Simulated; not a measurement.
# Charge state +1 of As_F in MgF2 (P4_2/mnm), part 2 of 2

One charge state (+1) of a substitutional impurity in MgF2 (P4_2/mnm), run in a cell of 72 host atoms with 1 F taken out and 1 As put in.

Plane-wave PAW DFT, PBEsol; relaxation and single points of a defect supercell at fixed charge in a uniform background.

So far: The starting structure; Relaxing the atoms, PBEsol.

### 2. Relaxing the atoms, PBEsol (continued)

Level of this step: plane-wave PAW DFT, PBEsol; relaxation of all atoms of a defect supercell at fixed charge in a uniform background; PAW set soft_1.

Step by step:

| step | energy less that of the first step (eV) | largest force component (eV/Å) |
| --- | --- | --- |
| 1 | 0.0000 | 7.2056 |
| 2 | -3.7554 | 3.3078 |
| 3 | -5.1880 | 1.3406 |
| 4 | -5.8419 | 0.3897 |
| 5 | -5.9709 | 0.1671 |
| 6 | -6.0285 | 0.2853 |
| 7 | -6.0817 | 0.2499 |
| 8 | -6.1500 | 0.0994 |
| 9 | -6.1546 | 0.1279 |
| 10 | -6.1654 | 0.0254 |
| 11 | -6.1660 | 0.0116 |

The atoms that moved most (Å, from the sites as typed, ahead of the random displacement, the mean shift of all atoms taken out):

| atom | dx | dy | dz | length |
| --- | --- | --- | --- | --- |
| As28 | 0.422 | 0.672 | 0.000 | 0.793 |
| Mg25 | -0.485 | 0.159 | 0.000 | 0.510 |
| Mg68 | 0.173 | -0.264 | 0.166 | 0.357 |
| Mg62 | 0.173 | -0.264 | -0.166 | 0.357 |
| F30 | -0.235 | 0.143 | 0.000 | 0.275 |
| F65 | 0.165 | -0.160 | -0.025 | 0.231 |
| F71 | 0.165 | -0.160 | 0.025 | 0.231 |
| F27 | -0.179 | 0.136 | 0.024 | 0.227 |

The largest force component ends at 0.0116 eV/Å, within the tolerance of 0.02 eV/Å. The energy fell by 6.17 eV, counted from the randomly displaced start.

Neighbours of As28 at the end:

| atom | distance (Å) |
| --- | --- |
| Mg25 | 2.481 |
| F33 | 2.581 |
| F27 | 2.581 |
| Mg68 | 2.595 |
| Mg62 | 2.595 |
| F71 | 2.606 |
| F65 | 2.606 |
| F66 | 2.608 |

### 3. Levels and charges at this geometry

The relaxed structure is kept and the sampling changed to a 2×2×2 shifted mesh. This run also reports how far each state near the gap is spread, and the spin density at the nuclei.

The sampling is now a 2×2×2 shifted mesh.

Contents of qp1_M3.point/input.yaml:

```yaml
crystal:
  checkpoint: "../qp1_M3.relax.run"
  host: checkpoint
total_charge: 1
basis:
  ecutwfc: 420
  xc_grid: 2
hamiltonian:
  xc: pbesol
  pseudopotentials: { kind: paw, paw: { folder: soft_1 }, xc_functional: pbe }
kpoints:
  mp_grid: { grid: [2, 2, 2], shift: [0.5, 0.5, 0.5] }
magnetization:
  spin_polarized: true
  initial_magnetization: 3
  spin_locking: { lock_magnetization: hard }
scf:
  occupations: { method: fermi_dirac, width: 0.01 }
  max_iter: 80
output:
  forces: true
  eigenvalues: true
  charged_corrections:
    epsilon: [2.03, 2.03, 2.06]
    static_epsilon: [5.73, 5.73, 4.84]
    defect_position: [0.401731, 0.598269, 0.5]
  eigenstates: { localisation: true }
  populations: true
  efg: {}
checkpoint:
  read: "../qp1_M3.relax.run"
  write: "../qp1_M3.point.run"
  compress: false
  write_wavefunctions: false
  write_every: 100000
```

Run with:

```
$ dft run input.yaml --threads 4 --pin off --max-ram 15073MiB --backend cpu --events-out ev --progress --plain --runs-dir out
```

Numbers of over 12 decimals in the logs are rounded to 6 here.

The program printed:

```text
[...]
crystal.checkpoint: the structure is that of <dir>, a `relax` run, at its step 11: its result, under pbesol at a charge of 1 e; 72 atoms read, 0 with a starting moment; crystal.structure_sha256 for this input is
[...]
Crystal: 72 atoms, lattice volume = 791.292 Å³
Basis set: ecut = 420 eV, 15483 PW (Γ), exchange–correlation on 128×128×128 points (8 copies of the dense FFT grid, shifted against one another)
Bands: 365, of which v1, the nominal top of the filled ones, is band 292 counted from 1 (291 counted from 0)
Symmetry: 1 space group operations
[...]
k-points: 4 of 8 (time reversal used)
[...]
Stability of the state it starts from, as read at its close in the collinear treatment: not read negative (Ritz values of 1 − χ₀K, real part plus size of imaginary part, from 1.0 to 1.4, by its mixing steps under no symmetry); [...]
Starting moments: Σ|m| = 3 μB on 72 of 72 sites; this step starts from the density that it was given
[...]
iter 1 solved again at ethr=4.76e-8 eV; its pass at ethr=3.10e-3 eV (dr2=2.78e-4 eV) is discarded
[...]
SCF iter   4: F=-88442.164414 eV  HF=-88442.164414 eV  |F-HF|=1.12e-9  |Δ(HF+E_count)|=   8.83e-9  Δρ=5.42e-7 (↑5.42e-7 ↓5.15e-7)  dr2=2.00e-9  dr2_m=8.72e-10  M=3.000 μB ∫|m|=3.066 μB  ethr=7.69e-12  ⟨swp⟩=3.0  Hψ=6328  notcnv=0
SCF 1 converged in 4 iterations: F = -88442.164414 eV  dr2 = 2.00e-9
[...]
SCF converged after 4 iterations
Magnetization: 3.0000 μB (293.0000 up, 290.0000 down)
Absolute magnetization: 3.0484 μB (∫|ρ↑−ρ↓|, with the PAW one-centre terms)
[...]
Per-site moments (μB) at R_I (Å): [(0.000102122, 0.816457), (2.238569007918428e-5, 0.818560), (0.000321112, 0.820587), [... 69 left out ...]
Free energy (F): -88442.164414 eV
[...]
Internal energy: -88442.164414 eV  (E = F + TS)
E sigma→0 (E₀):  -88442.164414 eV
Fermi energy:    5.980478 (↑ 7.693702, ↓ 4.545479) eV
[...]
--- Forces (eV/Å), atoms counted from 1 ---
  atom   1  Mg    -0.00044015    -0.00063847     0.00035764
  atom   2  Mg    -0.00015766     0.00005021    -0.00000852
  [... 6 atoms left out ...]
  atom   9  F      0.00199991     0.00034175    -0.00127656
  [... 5 atoms left out ...]
  atom  15  F      0.00199826     0.00033486     0.00106747
  [... 9 atoms left out ...]
  atom  25  Mg    -0.01193630     0.00431950    -0.00006132
  [... 2 atoms left out ...]
  atom  28  As     0.00966850    -0.00880815    -0.00063847
  atom  29  F     -0.00077808     0.00099965     0.00014475
  [... 5 atoms left out ...]
  atom  35  F     -0.00066222     0.00135669    -0.00019915
  [... 12 atoms left out ...]
  atom  48  F      0.00222401    -0.00168540    -0.00000297
  [... 13 atoms left out ...]
  atom  62  Mg    -0.00124263     0.00184867     0.00335395
  [... 5 atoms left out ...]
  atom  68  Mg    -0.00109529     0.00168730    -0.00289683
  [... 2 atoms left out ...]
  atom  71  F      0.00272457    -0.00154407     0.00198762
  [... 1 atom left out ...]
  max |Σ_I F_I| component: 1.67e-5 eV/Å
--- PAW observables at the nuclei: V_zz in 10²¹ V/m², potentials from the cell's mean, atoms counted from 1 ---
  [... 16 lines on atoms farther from the defect left out ...]
  atom   9  F  V_zz =    -5.029734   η = 0.3927   by run symmetry: allowed
            electrostatic potential = -735.740829 V   contact ρ = 3114.795301 e/Å³   contact ρ_s (e/Å³): all electrons +0.100629, valence +0.119967
  [... 10 lines on atoms farther from the defect left out ...]
  atom  15  F  V_zz =    -5.029664   η = 0.3924   by run symmetry: allowed
[...]
atom  25  Mg V_zz =    +1.411352   η = 0.7279   by run symmetry: allowed
[...]
atom  28  As V_zz =    +1.282789   η = 0.8024   by run symmetry: allowed
[...]
atom  29  F  V_zz =    -4.560688   η = 0.1683   by run symmetry: allowed
[...]
atom  35  F  V_zz =    -4.560787   η = 0.1684   by run symmetry: allowed
[...]
atom  48  F  V_zz =    -5.788662   η = 0.0150   by run symmetry: allowed
[...]
atom  62  Mg V_zz =    +0.923108   η = 0.7365   by run symmetry: allowed
[...]
atom  68  Mg V_zz =    +0.923340   η = 0.7364   by run symmetry: allowed
[...]
atom  71  F  V_zz =    -4.736657   η = 0.3718   by run symmetry: allowed
[...]
F Makov-Payne    = n/a  (the rows are of the electrons' constant alone; dft place-levels tells what screens the charge)
[...]
--- Band table (eV; the first three rows and the last of 8) ---
[...]
[... further k-points left out ...]
--- Löwdin populations: 72 sites ---
  site symbol       q [e]    m [muB]
     0     Mg      8.3426     0.0002
     1     Mg      8.3415     0.0001
  [... 6 atoms left out ...]
     8      F      7.7714     0.0070
  [... 5 atoms left out ...]
    14      F      7.7714     0.0070
  [... 9 atoms left out ...]
    24     Mg      8.3638     0.0166
  [... 2 atoms left out ...]
    27     As     15.1197     2.4218
    28      F      7.7672     0.0141
  [... 5 atoms left out ...]
    34      F      7.7672     0.0142
  [... 12 atoms left out ...]
    47      F      7.7598     0.0289
  [... 13 atoms left out ...]
    61     Mg      8.3636     0.0193
  [... 5 atoms left out ...]
    67     Mg      8.3636     0.0193
  [... 2 atoms left out ...]
    70      F      7.7300     0.0664
  [... 1 atom left out ...]
  spilling = 0.004258 (of n_electrons = 583.000000)
```

It took 3.5 min on 4 threads of Arm Neoverse V1, shared host; peak memory 5.4 GiB.

Under PBEsol at a 2×2×2 shifted mesh the largest force component on this structure is 0.01 eV/Å.

From eigenstates.tsv, first k-point; energies on the run's zero. The participation number counts the atoms that a state is spread over, of 72; bands count from 0.

| spin | band | energy (eV) | occupation | participation | largest share on | share |
| --- | --- | --- | --- | --- | --- | --- |
| down | 284 | 2.150 | 1.00 | 22.1 | F3 | 0.12 |
| down | 285 | 2.165 | 1.00 | 12.6 | F24 | 0.17 |
| down | 286 | 2.197 | 1.00 | 22.9 | F17 | 0.10 |
| down | 287 | 2.210 | 1.00 | 22.5 | F18 | 0.09 |
| down | 288 | 2.275 | 1.00 | 19.9 | F39 | 0.10 |
| down | 289 | 2.421 | 1.00 | 33.0 | F39 | 0.06 |
| down | 290 | 6.671 | 0.00 | 3.3 | As28 | 0.53 |
| down | 291 | 6.992 | 0.00 | 2.6 | As28 | 0.61 |
| down | 292 | 7.005 | 0.00 | 2.7 | As28 | 0.60 |
| down | 293 | 10.142 | 0.00 | 70.5 | F45 | 0.02 |
| down | 294 | 11.311 | 0.00 | 56.6 | F47 | 0.03 |
| up | 287 | 2.201 | 1.00 | 20.0 | F39 | 0.08 |
| up | 288 | 2.268 | 1.00 | 19.2 | F39 | 0.10 |
| up | 289 | 2.411 | 1.00 | 31.5 | F39 | 0.06 |
| up | 290 | 5.083 | 1.00 | 3.5 | As28 | 0.51 |
| up | 291 | 5.277 | 1.00 | 2.7 | As28 | 0.60 |
| up | 292 | 5.288 | 1.00 | 2.7 | As28 | 0.59 |
| up | 293 | 10.101 | 0.00 | 70.6 | F45 | 0.02 |
| up | 294 | 11.268 | 0.00 | 57.0 | F64 | 0.03 |
| up | 295 | 11.319 | 0.00 | 55.9 | F59 | 0.03 |
| up | 296 | 11.422 | 0.00 | 58.7 | F6 | 0.03 |
| up | 297 | 12.173 | 0.00 | 55.2 | F21 | 0.04 |

Under PBEsol at the first k-point of a 2×2×2 shifted mesh, the highest filled state is spin up, spread over 3 of 72 atoms, and the lowest empty one, 1.38 eV above it, is spin down, spread over 3 of 72 atoms.

Valence electrons by atom (Löwdin), nearest atoms first, with the excess over far atoms of the same element, which can also hold differences between inequivalent host sites (the log counts sites from 0):

| atom | distance from the centre (Å) | electrons | excess |
| --- | --- | --- | --- |
| As28 | 0.79 | 15.120 | - |
| Mg68 | 2.33 | 8.364 | 0.022 |
| Mg62 | 2.34 | 8.364 | 0.022 |
| Mg25 | 2.46 | 8.364 | 0.022 |
| F48 | 2.61 | 7.760 | -0.015 |
| F15 | 2.83 | 7.771 | -0.003 |
| F9 | 2.84 | 7.771 | -0.003 |
| F35 | 2.85 | 7.767 | -0.007 |

The largest moments in the atoms' spheres: As28 1.16, F33 0.08, F27 0.08, F71 0.07, F65 0.07, F66 0.06 μB.

Isotropic hyperfine couplings from the contact spin densities (Fermi contact term with core polarisation, no dipolar part), the largest:

| atom | isotope | distance from the centre (Å) | contact spin density (e/Å³) | A (MHz) |
| --- | --- | --- | --- | --- |
| F71 | 19F | 2.95 | 0.714 | 148.3 |
| F65 | 19F | 2.96 | 0.713 | 148.2 |
| F33 | 19F | 2.96 | 0.655 | 136.2 |
| F27 | 19F | 2.96 | 0.655 | 136.1 |
| F66 | 19F | 3.40 | 0.646 | 134.2 |
| F48 | 19F | 2.61 | 0.408 | 84.7 |
| F34 | 19F | 3.00 | 0.228 | 47.4 |
| F22 | 19F | 3.01 | 0.228 | 47.3 |
| F35 | 19F | 2.85 | 0.168 | 34.9 |
| F29 | 19F | 2.86 | 0.168 | 34.8 |

From the caveats of place-levels on the PBEsol run of this state at a 2×2×2 shifted mesh, each cut to its opening words:

- charge +1 (3 μB): its displacements don't fall off away from the defect: farther atoms stand 0.074 Å off the host's places
- charge +1 (3 μB): flagged: stability check not made

### 4. Summary of results

```
charge                                                                 : +1
total moment                                                           : 3.00 μB, locked in the input
energy gained in the first finished relaxation of this state as set up : 6.17 eV, from the randomly displaced start
largest displacement from the ideal sites                              : 0.79 Å
neighbours of As28                                                     : Mg 2.48, F 2.58, F 2.58, Mg 2.60, Mg 2.60, F 2.61, F 2.61, F 2.61 Å
correction by place-levels, image charge and alignment (PBEsol)        : 0.65 eV
move of As28 off its site                                              : 0.79 Å
highest filled state at the first k-point                              : spin up, spread over 3 of 72 atoms
lowest empty state at the first k-point                                : 1.38 eV above it, spin down, spread over 3 of 72 atoms
largest contact hyperfine coupling                                     : 148 MHz (19F, F71)
```

At charge +1 the cell relaxes by 6.17 eV from its start (a figure that depends in part on that start) in its first finished relaxation; after the last one (PBEsol) atoms stand up to 0.79 Å from the ideal sites; at the first k-point the highest filled state is spread over 3 of 72 atoms and the lowest empty one lies 1.38 eV above it. place-levels (PBEsol) holds charge +1 at 3 μB (lowest) and 1 μB (0.05 eV over the lowest), and puts (+1/0) at 3.44 eV above the valence top, with a gap of 6.89 eV. The energy fell by 6.166 eV from the randomly displaced start; against the sites as typed, As28 ends farthest off, by 0.79 Å, once the mean shift is taken out. As28 ends 0.79 Å from where it was put, so the defect's name tells the start alone. Against a neutral run at the same places, place-levels reads the difference in charge as narrow (1.18 Å where it is widest against the cell, wide from 1.61 Å); the carrier so read can be that of either run. Keep in mind: PBEsol makes the gap too small and tends to spread out bound carriers.

[Logs are printed without paths, hosts, clocks, repeated set-up lines and the standing remarks that a program may print on its own settings, such as how far it seeks lower states.]

[Hosts, paths, dates, database ids (printed as entryN), source tags and the programs' standing remarks are cut or masked in the printed files.]

[A defect's name tells the site on which it was built; relaxed atoms can leave that site.]

[For some hosts the program warned that the k-mesh of the response run may be too coarse for force constants and the static dielectric constant; such warnings are not shown here.]
